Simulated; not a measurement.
Computed results, one entry a study.

## Structural relaxation of ThI4 (P2_1/c) (80 atoms)

The cell holds 80 atoms: 16 Th and 64 I. Its edges and angles: a = 15.532 Å, b = 16.136 Å, c = 14.283 Å, α = 90.0°, β = 113.8°, γ = 90.0°. It derives from ThI4 (P2_1/c), repeated 2×2×1. ThI4, space group P2_1/c, structure from the Crystallography Open Database, 2 x 2 x 1 conventional cells; every coordinate displaced by a Gaussian of 0.01 A; then relaxed.

| Quantity | Value |
| --- | --- |
| method | Kohn-Sham DFT, PBE, norm-conserving pseudopotentials, plane waves |
| program | unnamed code |
| settings of one run | cutoff 952.399 eV, 1×1×1 k-mesh, fixed occupations, threads 4, repeats 1×1×1, PAW set nc |
| cost | 3 runs, 20 min in all on 4 threads of Arm Neoverse V1, shared host (the runs of this entry) |
| notes | One k-point samples the zone, so gaps and level spacings can miss the band edges. The levels lack spin–orbit coupling, which is large for the heavy elements here. |
| energy change in the relaxation | -1.099 meV/atom |
| r.m.s. displacement | 0.031 Å |
| largest displacement | 0.055 Å |
| free energy per atom | -1226.9279 eV/atom |
| density | 6.002 g/cm³ |
| pressure | 1.277 GPa |
| r.m.s. force component | 0.0024 eV/Å |
| spacing of highest filled and lowest empty level | 1.853 eV |
| wall time of the 3 DFT runs | 20 min |

Relaxation lowers the energy by 1.10 meV/atom and moves atoms by 0.031 Å r.m.s.; the r.m.s. force component goes from 0.073 to 0.0024 eV/Å. By the final cutoffs no bond was broken or made. First to last step the energy falls by 0.088 eV; the largest move, 0.05 Å, is that of I51.

[Hosts, paths, dates, database ids (printed as entryN), source tags and the programs' standing remarks are cut or masked in the printed files.]
